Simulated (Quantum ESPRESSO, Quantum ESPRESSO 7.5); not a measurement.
## Work-function anisotropy of Au

Which face of Au holds its electrons most tightly, and does packing explain the order?

Program: Quantum ESPRESSO 7.5. Level of theory: plane-wave DFT, PBE, PseudoDojo norm-conserving pseudopotentials (geometry by pw.x at PBE, GBRV ultrasoft). Results are calculated unless marked as measured.

**What experiment says.**

For Au (clean single-crystal faces), “Properties of real metallic surfaces: Effects of density functional semilocality and van der Waals nonlocality” (2017, arxiv:1702.08515) quotes earlier work: work function of (111) (clean (111) face, which reconstructs) 5.33 eV; work function of (100) (clean (100) face, which reconstructs) 5.22 eV.

“Anisotropic work function of elemental crystals” (2019, arxiv:1902.07811) quotes from earlier work for Au (clean single-crystal faces): work function of (110) (clean (110) face, which reconstructs) 5.16 eV.

This is a report of a sequence of runs, with most program output left out.

## 1. The starting structure

The cell holds 5 atoms: 5 Au. Its edges and angles: a = 2.885 Å, b = 2.885 Å, c = 25.422 Å, α = 90.0°, β = 90.0°, γ = 60.0°. It derives from Au. Vacuum lies along c.

## 2. Relaxing the ions of (111), PBE

The free layers are relaxed; atoms flagged 0 0 0 stay at their bulk places.

111.relax.in

```
&control
  prefix = '111.relax'
  outdir = './out'
  pseudo_dir = './pseudo'
  nstep = 40
  forc_conv_thr = 0.001
  calculation = 'relax'
/
&system
  ibrav = 0
  nat = 5
  ntyp = 1
  ecutwfc = 40
  ecutrho = 200
  occupations = 'smearing'
  smearing = 'mv'
  degauss = 0.02
/
&electrons
  conv_thr = 1e-07
  mixing_beta = 0.4
  electron_maxstep = 120
  mixing_mode = 'local-TF'
/
&ions
/
ATOMIC_SPECIES
  Au  196.9666  au_pbe_v1.uspp.F.UPF
CELL_PARAMETERS angstrom
  2.88499566724111 0.00000000000000 0.00000000000000
  1.44249783362056 2.49847953763884 0.00000000000000
  0.00000000000000 0.00000000000000 25.42235639317470
ATOMIC_POSITIONS crystal
  Au  0.666666666700 0.666666666700 0.314683653878
  Au  0.000000000000 0.000000000000 0.407341826939
  Au  0.333333333300 0.333333333300 0.500000000000 0 0 0
  Au  0.666666666700 0.666666666700 0.592658173061
  Au  0.000000000000 0.000000000000 0.685316346122
K_POINTS automatic
  12 12 1 0 0 0
```

Command:

```sh
OMP_NUM_THREADS=1 mpirun -n 4 pw.x -nk 4 -in 111.relax.in > 111.relax.out
```

It took 5.5 min on 4 MPI ranks of Arm Neoverse V2, shared host; peak memory 0.7 GiB; 22 min of CPU time.

The steps of the relaxation:

```
step  energy less that of the first step (eV)  largest force (eV/Å)
   1                                   0.0000                0.4743
   2                                  -0.0095                0.4256
   3                                  -0.0182                0.3726
   4                                  -0.0291                0.3083
   5                                  -0.0420                0.2224
   6                                  -0.0563                0.2513
   7                                  -0.0699                0.3284
   8                                  -0.0780                0.3338
   9                                  -0.0864                0.2960
  10                                  -0.0940                0.2016
  11                                  -0.0999                0.0966
  12                                  -0.1020                0.0076
  13                                  -0.1020                0.0021
```

The atoms that moved most (Å):

| atom | dx | dy | dz | length |
| --- | --- | --- | --- | --- |
| Au1 | 0.000 | 0.000 | -0.264 | 0.264 |
| Au5 | 0.000 | 0.000 | 0.264 | 0.264 |
| Au4 | 0.000 | 0.000 | 0.107 | 0.107 |
| Au2 | 0.000 | 0.000 | -0.107 | 0.107 |

The relaxation lowers the energy by 20 meV an atom. On the free atoms the largest force ends at 0.002 eV/Å.

Read from the output:

- free energy: -7821.8586 eV
- Fermi energy: 4.328 eV

## 3. Ground state of (111), PBE

Both faces of the slab are alike, so a plain periodic cell serves and symmetry is kept.

Level of this step: plane-wave DFT, PBE, PseudoDojo norm-conserving pseudopotentials (Quantum ESPRESSO 7.5).

111.pbe.in

```
&control
  prefix = '111.pbe'
  outdir = './out'
  pseudo_dir = './pseudo'
  calculation = 'scf'
  tprnfor = .true.
/
&system
  ibrav = 0
  nat = 5
  ntyp = 1
  ecutwfc = 64
  ecutrho = 256
  occupations = 'smearing'
  smearing = 'mv'
  degauss = 0.02
/
&electrons
  conv_thr = 1e-07
  mixing_beta = 0.4
  electron_maxstep = 120
  mixing_mode = 'local-TF'
/
ATOMIC_SPECIES
  Au  196.9666  Au.dojo-sr-pbe-0.4.1-standard.upf
CELL_PARAMETERS angstrom
  2.88499566724111 0.00000000000000 0.00000000000000
  1.44249783362056 2.49847953763884 0.00000000000000
  0.00000000000000 0.00000000000000 25.42235639317470
ATOMIC_POSITIONS crystal
  Au  0.666666666700 0.666666666700 0.304285167500
  Au  0.000000000000 0.000000000000 0.403150212000
  Au  0.333333333300 0.333333333300 0.500000000000
  Au  0.666666666700 0.666666666700 0.596849788000
  Au  0.000000000000 0.000000000000 0.695714832500
K_POINTS automatic
  12 12 1 0 0 0
```

Command:

```sh
OMP_NUM_THREADS=1 mpirun -n 4 pw.x -nk 4 -in 111.pbe.in > 111.pbe.out
```

It took 62 s on 4 MPI ranks; peak memory 0.75 GiB; 4.1 min of CPU time.

This step gave:

```
free energy  : -20162.9075 eV
Fermi energy : 6.695 eV
```

## 4. Electrostatic potential of (111)

plot_num = 11 writes the bare and Hartree potential. It leaves out exchange and correlation, which fade slowly, so it flattens close to the surface.

111.pbe.pot.in

```
&inputpp
  prefix = '111.pbe'
  outdir = './out'
  filplot = '111.pbe.pot.dat'
  plot_num = 11
/
```

Command:

```sh
OMP_NUM_THREADS=1 mpirun -n 4 pp.x -in 111.pbe.pot.in > 111.pbe.pot.out
```

It took 0.67 s on 4 MPI ranks; peak memory 0.09 GiB; 2.4 s of CPU time.

This step gave:

* work function of the upper face: 5.320 eV
* slope of the potential above: 1.26e-4 eV/Å
* upper vacuum line continued to the top atoms, over the Fermi level: 5.320 eV
* work function of the lower face: 5.320 eV
* slope of the potential below: -8.15e-5 eV/Å
* lower vacuum line continued to the bottom atoms, over the Fermi level: 5.320 eV

The potential energy, planar mean oscillates, so the rows of the table below give means over windows of 2.54 Å about each position, cut where the curve ends. Its maxima inside the range that stand out by 2 % of the span (Å: eV): 8.9: 1.52, 11.5: 1.10, 13.9: 1.10, 16.5: 1.52. Its minima: 7.7: -31.4, 10.3: -31.8, 12.7: -31.8, 15.2: -31.8, 17.7: -31.4.

Electrostatic potential energy of an electron; zero at the Fermi level. Potential energy, planar mean against z; means over each step:

z (Å), potential energy, planar mean (eV) and a bar from the least value:
```
     1.27        5.3 ##############################
     3.81        5.3 ##############################
     6.35       -1.4 ###################
     8.89      -11.9 ##
    11.43      -12.9 
    13.97      -12.9 
    16.51      -11.9 ##
    19.05       -1.8 ##################
    21.59        5.3 ##############################
    24.13        5.3 ##############################
```

## 5. SCF with pw.x of (111), PBEsol

The same atoms under a second functional.

Level of this step: plane-wave DFT, PBEsol, PseudoDojo norm-conserving pseudopotentials (Quantum ESPRESSO 7.5).

111.pbesol.in is the input of step 3 with these lines changed:

```diff
@@ -1,3 +1,3 @@
 &control
-  prefix = '111.pbe'
+  prefix = '111.pbesol'
   outdir = './out'
@@ -24,3 +24,3 @@
 ATOMIC_SPECIES
-  Au  196.9666  Au.dojo-sr-pbe-0.4.1-standard.upf
+  Au  196.9666  Au.dojo-sr-pbesol-0.4.1-standard.upf
 CELL_PARAMETERS angstrom
```

Command:

```sh
OMP_NUM_THREADS=1 mpirun -n 4 pw.x -nk 4 -in 111.pbesol.in > 111.pbesol.out
```

The job ended after 71 s (4 MPI ranks; peak memory 0.75 GiB).

Read from the output:

| Item | Value |
| --- | --- |
| free energy | -20056.7435 eV |
| Fermi energy | 6.520 eV |

## 6. Potential by pp.x of (111)

111.pbesol.pot.in

```
&inputpp
  prefix = '111.pbesol'
  outdir = './out'
  filplot = '111.pbesol.pot.dat'
  plot_num = 11
/
```

Command:

```sh
OMP_NUM_THREADS=1 mpirun -n 4 pp.x -in 111.pbesol.pot.in > 111.pbesol.pot.out
```

Elapsed: 0.67 s, on 4 MPI ranks; peak memory 0.1 GiB; 2.4 s of CPU time.

This step gave:

| Quantity | Value |
| --- | --- |
| work function of the upper face | 5.462 eV |
| slope of the potential above | 1.06e-4 eV/Å |
| upper vacuum line continued to the top atoms, over the Fermi level | 5.461 eV |
| work function of the lower face | 5.462 eV |
| slope of the potential below | -6.85e-5 eV/Å |
| lower vacuum line continued to the bottom atoms, over the Fermi level | 5.461 eV |

On (111) the work function under PBEsol lies +0.14 eV from PBE's.

## 7. Relaxing the ions of (100), PBE

Level of this step: plane-wave DFT, PBE, GBRV ultrasoft pseudopotentials (Quantum ESPRESSO 7.5).

100.relax.in

```
&control
  prefix = '100.relax'
  outdir = './out'
  pseudo_dir = './pseudo'
  nstep = 40
  forc_conv_thr = 0.001
  calculation = 'relax'
/
&system
  ibrav = 0
  nat = 5
  ntyp = 1
  ecutwfc = 40
  ecutrho = 200
  occupations = 'smearing'
  smearing = 'mv'
  degauss = 0.02
/
&electrons
  conv_thr = 1e-07
  mixing_beta = 0.4
  electron_maxstep = 120
  mixing_mode = 'local-TF'
/
&ions
/
ATOMIC_SPECIES
  Au  196.9666  au_pbe_v1.uspp.F.UPF
CELL_PARAMETERS angstrom
  2.88499566724111 0.00000000000000 0.00000000000000
  0.00000000000000 2.88499566724111 0.00000000000000
  0.00000000000000 0.00000000000000 24.16000000000000
ATOMIC_POSITIONS crystal
  Au  0.000000000000 0.000000000000 0.331125827815
  Au  0.500000000000 0.500000000000 0.415562913907
  Au  0.000000000000 0.000000000000 0.500000000000 0 0 0
  Au  0.500000000000 0.500000000000 0.584437086093
  Au  0.000000000000 0.000000000000 0.668874172185
K_POINTS automatic
  10 10 1 0 0 0
```

Command:

```sh
OMP_NUM_THREADS=1 mpirun -n 4 pw.x -nk 4 -in 100.relax.in > 100.relax.out
```

Wall time 5 min (4 MPI ranks); peak memory 0.75 GiB; 20 min of CPU time.

Step by step:

| step | energy less that of the first step (eV) | largest force (eV/Å) |
| --- | --- | --- |
| 1 | 0.0000 | 0.2908 |
| 2 | -0.0041 | 0.2665 |
| 3 | -0.0084 | 0.2596 |
| 4 | -0.0145 | 0.2329 |
| 5 | -0.0229 | 0.2037 |
| 6 | -0.0337 | 0.1591 |
| 7 | -0.0463 | 0.1030 |
| 8 | -0.0570 | 0.0675 |
| 9 | -0.0587 | 0.0426 |
| 10 | -0.0588 | 0.0301 |
| 11 | -0.0589 | 0.0182 |

The atoms that moved most (Å):

| atom | dx | dy | dz | length |
| --- | --- | --- | --- | --- |
| Au1 | 0.000 | 0.000 | -0.174 | 0.174 |
| Au5 | 0.000 | 0.000 | 0.174 | 0.174 |
| Au4 | 0.000 | 0.000 | 0.098 | 0.098 |
| Au2 | 0.000 | 0.000 | -0.098 | 0.098 |

The relaxation lowers the energy by 12 meV an atom. On the free atoms the largest force ends at 0.018 eV/Å.

This step gave:

```
free energy  : -7821.5653 eV
Fermi energy : 3.667 eV
```

## 8. Ground state of (100), PBE

Level of this step: plane-wave DFT, PBE, PseudoDojo norm-conserving pseudopotentials (Quantum ESPRESSO 7.5).

100.pbe.in

```
&control
  prefix = '100.pbe'
  outdir = './out'
  pseudo_dir = './pseudo'
  calculation = 'scf'
  tprnfor = .true.
/
&system
  ibrav = 0
  nat = 5
  ntyp = 1
  ecutwfc = 64
  ecutrho = 256
  occupations = 'smearing'
  smearing = 'mv'
  degauss = 0.02
/
&electrons
  conv_thr = 1e-07
  mixing_beta = 0.4
  electron_maxstep = 120
  mixing_mode = 'local-TF'
/
ATOMIC_SPECIES
  Au  196.9666  Au.dojo-sr-pbe-0.4.1-standard.upf
CELL_PARAMETERS angstrom
  2.88499566724111 0.00000000000000 0.00000000000000
  0.00000000000000 2.88499566724111 0.00000000000000
  0.00000000000000 0.00000000000000 24.16000000000000
ATOMIC_POSITIONS crystal
  Au  0.000000000000 0.000000000000 0.323932334600
  Au  0.500000000000 0.500000000000 0.411516249700
  Au  0.000000000000 0.000000000000 0.500000000000
  Au  0.500000000000 0.500000000000 0.588483750300
  Au  0.000000000000 0.000000000000 0.676067665400
K_POINTS automatic
  10 10 1 0 0 0
```

Command:

```sh
OMP_NUM_THREADS=1 mpirun -n 4 pw.x -nk 4 -in 100.pbe.in > 100.pbe.out
```

Run time: 79 s. Hardware: 4 MPI ranks; peak memory 0.82 GiB; 5.2 min of CPU time.

This step gave:

* free energy: -20162.6109 eV
* Fermi energy: 5.823 eV

## 9. Electrostatic potential of (100)

100.pbe.pot.in

```
&inputpp
  prefix = '100.pbe'
  outdir = './out'
  filplot = '100.pbe.pot.dat'
  plot_num = 11
/
```

Command:

```sh
OMP_NUM_THREADS=1 mpirun -n 4 pp.x -in 100.pbe.pot.in > 100.pbe.pot.out
```

The job ended after 0.67 s (4 MPI ranks; peak memory 0.11 GiB).

Read from the output:

* work function of the upper face: 5.037 eV
* slope of the potential above: 1.27e-4 eV/Å
* upper vacuum line continued to the top atoms, over the Fermi level: 5.036 eV
* work function of the lower face: 5.037 eV
* slope of the potential below: -9.06e-5 eV/Å
* lower vacuum line continued to the bottom atoms, over the Fermi level: 5.037 eV

The potential energy, planar mean oscillates, so the rows of the table below give means over windows of 2.11 Å about each position, cut where the curve ends. Its maxima inside the range that stand out by 2 % of the span (Å: eV): 8.9: -0.724, 11.0: -0.722, 13.2: -0.722, 15.3: -0.724. Its minima: 7.9: -26.6, 10.0: -27.0, 12.1: -27.0, 14.2: -27.0, 16.3: -26.6.

Electrostatic potential energy of an electron; zero at the Fermi level. The potential energy, planar mean by z; means over each step:

z (Å), potential energy, planar mean (eV) and a bar from the least value:
```
     1.05        5.0 ##############################
     3.17        5.0 ##############################
     5.28        4.9 ##############################
     7.39      -10.5 ###
     9.50      -12.4 
    11.61      -12.3 
    13.72      -12.3 
    15.83      -12.1 
    17.94        2.8 ##########################
    20.05        5.0 ##############################
    22.16        5.0 ##############################
```

## 10. Self-consistent run of (100), PBEsol

Level of this step: plane-wave DFT, PBEsol, PseudoDojo norm-conserving pseudopotentials (Quantum ESPRESSO 7.5).

100.pbesol.in is the input of step 8 with these lines changed:

```diff
@@ -1,3 +1,3 @@
 &control
-  prefix = '100.pbe'
+  prefix = '100.pbesol'
   outdir = './out'
@@ -24,3 +24,3 @@
 ATOMIC_SPECIES
-  Au  196.9666  Au.dojo-sr-pbe-0.4.1-standard.upf
+  Au  196.9666  Au.dojo-sr-pbesol-0.4.1-standard.upf
 CELL_PARAMETERS angstrom
```

Command:

```sh
OMP_NUM_THREADS=1 mpirun -n 4 pw.x -nk 4 -in 100.pbesol.in > 100.pbesol.out
```

Elapsed: 79 s, on 4 MPI ranks; peak memory 0.82 GiB.

Read from the output:

* free energy: -20056.3930 eV
* Fermi energy: 5.654 eV

## 11. Electrostatic potential of (100)

100.pbesol.pot.in

```
&inputpp
  prefix = '100.pbesol'
  outdir = './out'
  filplot = '100.pbesol.pot.dat'
  plot_num = 11
/
```

Command:

```sh
OMP_NUM_THREADS=1 mpirun -n 4 pp.x -in 100.pbesol.pot.in > 100.pbesol.pot.out
```

Wall time 0.67 s (4 MPI ranks); peak memory 0.11 GiB; 2.4 s of CPU time.

Numbers from this step:

| Property | Result |
| --- | --- |
| work function of the upper face | 5.174 eV |
| slope of the potential above | 1.09e-4 eV/Å |
| upper vacuum line continued to the top atoms, over the Fermi level | 5.173 eV |
| work function of the lower face | 5.174 eV |
| slope of the potential below | -7.81e-5 eV/Å |
| lower vacuum line continued to the bottom atoms, over the Fermi level | 5.174 eV |

On (100) the work function under PBEsol lies +0.14 eV from PBE's.

## 12. Relaxation with pw.x of (110), PBE

Level of this step: plane-wave DFT, PBE, GBRV ultrasoft pseudopotentials (Quantum ESPRESSO 7.5).

System of this step: Au(110), 7 layers. The cell holds 7 atoms: 7 Au. Cell: a = 4.080 Å, b = 2.885 Å, c = 24.655 Å, α = 90.0°, β = 90.0°, γ = 90.0°. It derives from Au. Vacuum lies along c.

110.relax.in

```
&control
  prefix = '110.relax'
  outdir = './out'
  pseudo_dir = './pseudo'
  nstep = 40
  forc_conv_thr = 0.001
  calculation = 'relax'
/
&system
  ibrav = 0
  nat = 7
  ntyp = 1
  ecutwfc = 40
  ecutrho = 200
  occupations = 'smearing'
  smearing = 'mv'
  degauss = 0.02
/
&electrons
  conv_thr = 1e-07
  mixing_beta = 0.4
  electron_maxstep = 120
  mixing_mode = 'local-TF'
/
&ions
/
ATOMIC_SPECIES
  Au  196.9666  au_pbe_v1.uspp.F.UPF
CELL_PARAMETERS angstrom
  4.08000000000000 0.00000000000000 0.00000000000000
  0.00000000000000 2.88499566724111 0.00000000000000
  0.00000000000000 0.00000000000000 24.65498700172334
ATOMIC_POSITIONS crystal
  Au  0.000000000000 0.000000000000 0.324477964618
  Au  0.500000000000 0.500000000000 0.382985309745
  Au  0.000000000000 0.000000000000 0.441492654873 0 0 0
  Au  0.500000000000 0.500000000000 0.500000000000 0 0 0
  Au  0.000000000000 0.000000000000 0.558507345127 0 0 0
  Au  0.500000000000 0.500000000000 0.617014690255
  Au  0.000000000000 0.000000000000 0.675522035382
K_POINTS automatic
  8 10 1 0 0 0
```

Command:

```sh
OMP_NUM_THREADS=1 mpirun -n 4 pw.x -nk 4 -in 110.relax.in > 110.relax.out
```

Run time: 14 min. Hardware: 4 MPI ranks; peak memory 1.2 GiB; 55 min of CPU time.

Step by step:

| step | energy less that of the first step (eV) | largest force (eV/Å) |
| --- | --- | --- |
| 1 | 0.0000 | 0.6442 |
| 2 | -0.0161 | 0.5645 |
| 3 | -0.0317 | 0.4947 |
| 4 | -0.0512 | 0.3810 |
| 5 | -0.0723 | 0.2350 |
| 6 | -0.0878 | 0.1590 |
| 7 | -0.0902 | 0.1602 |
| 8 | -0.0920 | 0.1425 |
| 9 | -0.0941 | 0.1091 |
| 10 | -0.0964 | 0.0490 |
| 11 | -0.0972 | 0.0185 |

The atoms that moved most (Å):

```
atom     dx     dy      dz  length
 Au2  0.000  0.000  -0.169   0.169
 Au6  0.000  0.000   0.169   0.169
 Au1  0.000  0.000  -0.074   0.074
 Au7  0.000  0.000   0.074   0.074
```

The relaxed structure:

```cif
data_structure
_symmetry_space_group_name_H-M 'P 1'
_symmetry_Int_Tables_number 1
_cell_length_a 4.0800
_cell_length_b 2.8850
_cell_length_c 24.6550
_cell_angle_alpha 90.000
_cell_angle_beta 90.000
_cell_angle_gamma 90.000
_cell_volume 290.21
loop_
_atom_site_label
_atom_site_type_symbol
_atom_site_fract_x
_atom_site_fract_y
_atom_site_fract_z
_atom_site_occupancy
Au1 Au 0.00000 0.00000 0.32147 1
Au2 Au 0.50000 0.50000 0.37611 1
Au3 Au 0.00000 0.00000 0.44149 1
Au4 Au 0.50000 0.50000 0.50000 1
Au5 Au 0.00000 0.00000 0.55851 1
Au6 Au 0.50000 0.50000 0.62389 1
Au7 Au 0.00000 0.00000 0.67853 1
```

The relaxation lowers the energy by 14 meV an atom. On the free atoms the largest force ends at 0.019 eV/Å.

This step gave:

```
free energy  : -10950.0813 eV
Fermi energy : 3.446 eV
```

## 13. SCF with pw.x of (110), PBE

Level of this step: plane-wave DFT, PBE, PseudoDojo norm-conserving pseudopotentials (Quantum ESPRESSO 7.5).

110.pbe.in

```
&control
  prefix = '110.pbe'
  outdir = './out'
  pseudo_dir = './pseudo'
  calculation = 'scf'
  tprnfor = .true.
/
&system
  ibrav = 0
  nat = 7
  ntyp = 1
  ecutwfc = 64
  ecutrho = 256
  occupations = 'smearing'
  smearing = 'mv'
  degauss = 0.02
/
&electrons
  conv_thr = 1e-07
  mixing_beta = 0.4
  electron_maxstep = 120
  mixing_mode = 'local-TF'
/
ATOMIC_SPECIES
  Au  196.9666  Au.dojo-sr-pbe-0.4.1-standard.upf
CELL_PARAMETERS angstrom
  4.08000000000000 0.00000000000000 0.00000000000000
  0.00000000000000 2.88499566724111 0.00000000000000
  0.00000000000000 0.00000000000000 24.65498700172334
ATOMIC_POSITIONS crystal
  Au  0.000000000000 0.000000000000 0.321471982700
  Au  0.500000000000 0.500000000000 0.376111557600
  Au  0.000000000000 0.000000000000 0.441492654900
  Au  0.500000000000 0.500000000000 0.500000000000
  Au  0.000000000000 0.000000000000 0.558507345100
  Au  0.500000000000 0.500000000000 0.623888442400
  Au  0.000000000000 0.000000000000 0.678528017300
K_POINTS automatic
  8 10 1 0 0 0
```

Command:

```sh
OMP_NUM_THREADS=1 mpirun -n 4 pw.x -nk 4 -in 110.pbe.in > 110.pbe.out
```

Wall time 3.8 min (4 MPI ranks); peak memory 1.7 GiB; 15 min of CPU time.

Read from the output:

* free energy: -28227.5473 eV
* Fermi energy: 5.538 eV

(Part 1 of 2 ends here.)

[Logs are printed without paths, hosts, clocks, repeated set-up lines and the standing remarks that a program may print on its own settings, such as how far it seeks lower states.]

[Hosts, paths, dates, database ids (printed as entryN), source tags and the programs' standing remarks are cut or masked in the printed files.]

[Maps of the electrostatic potential energy from the unnamed code leave out the sawtooth potential of an applied field or a dipole correction, so their vacuum need not be flat; planar profiles and work functions include it.]
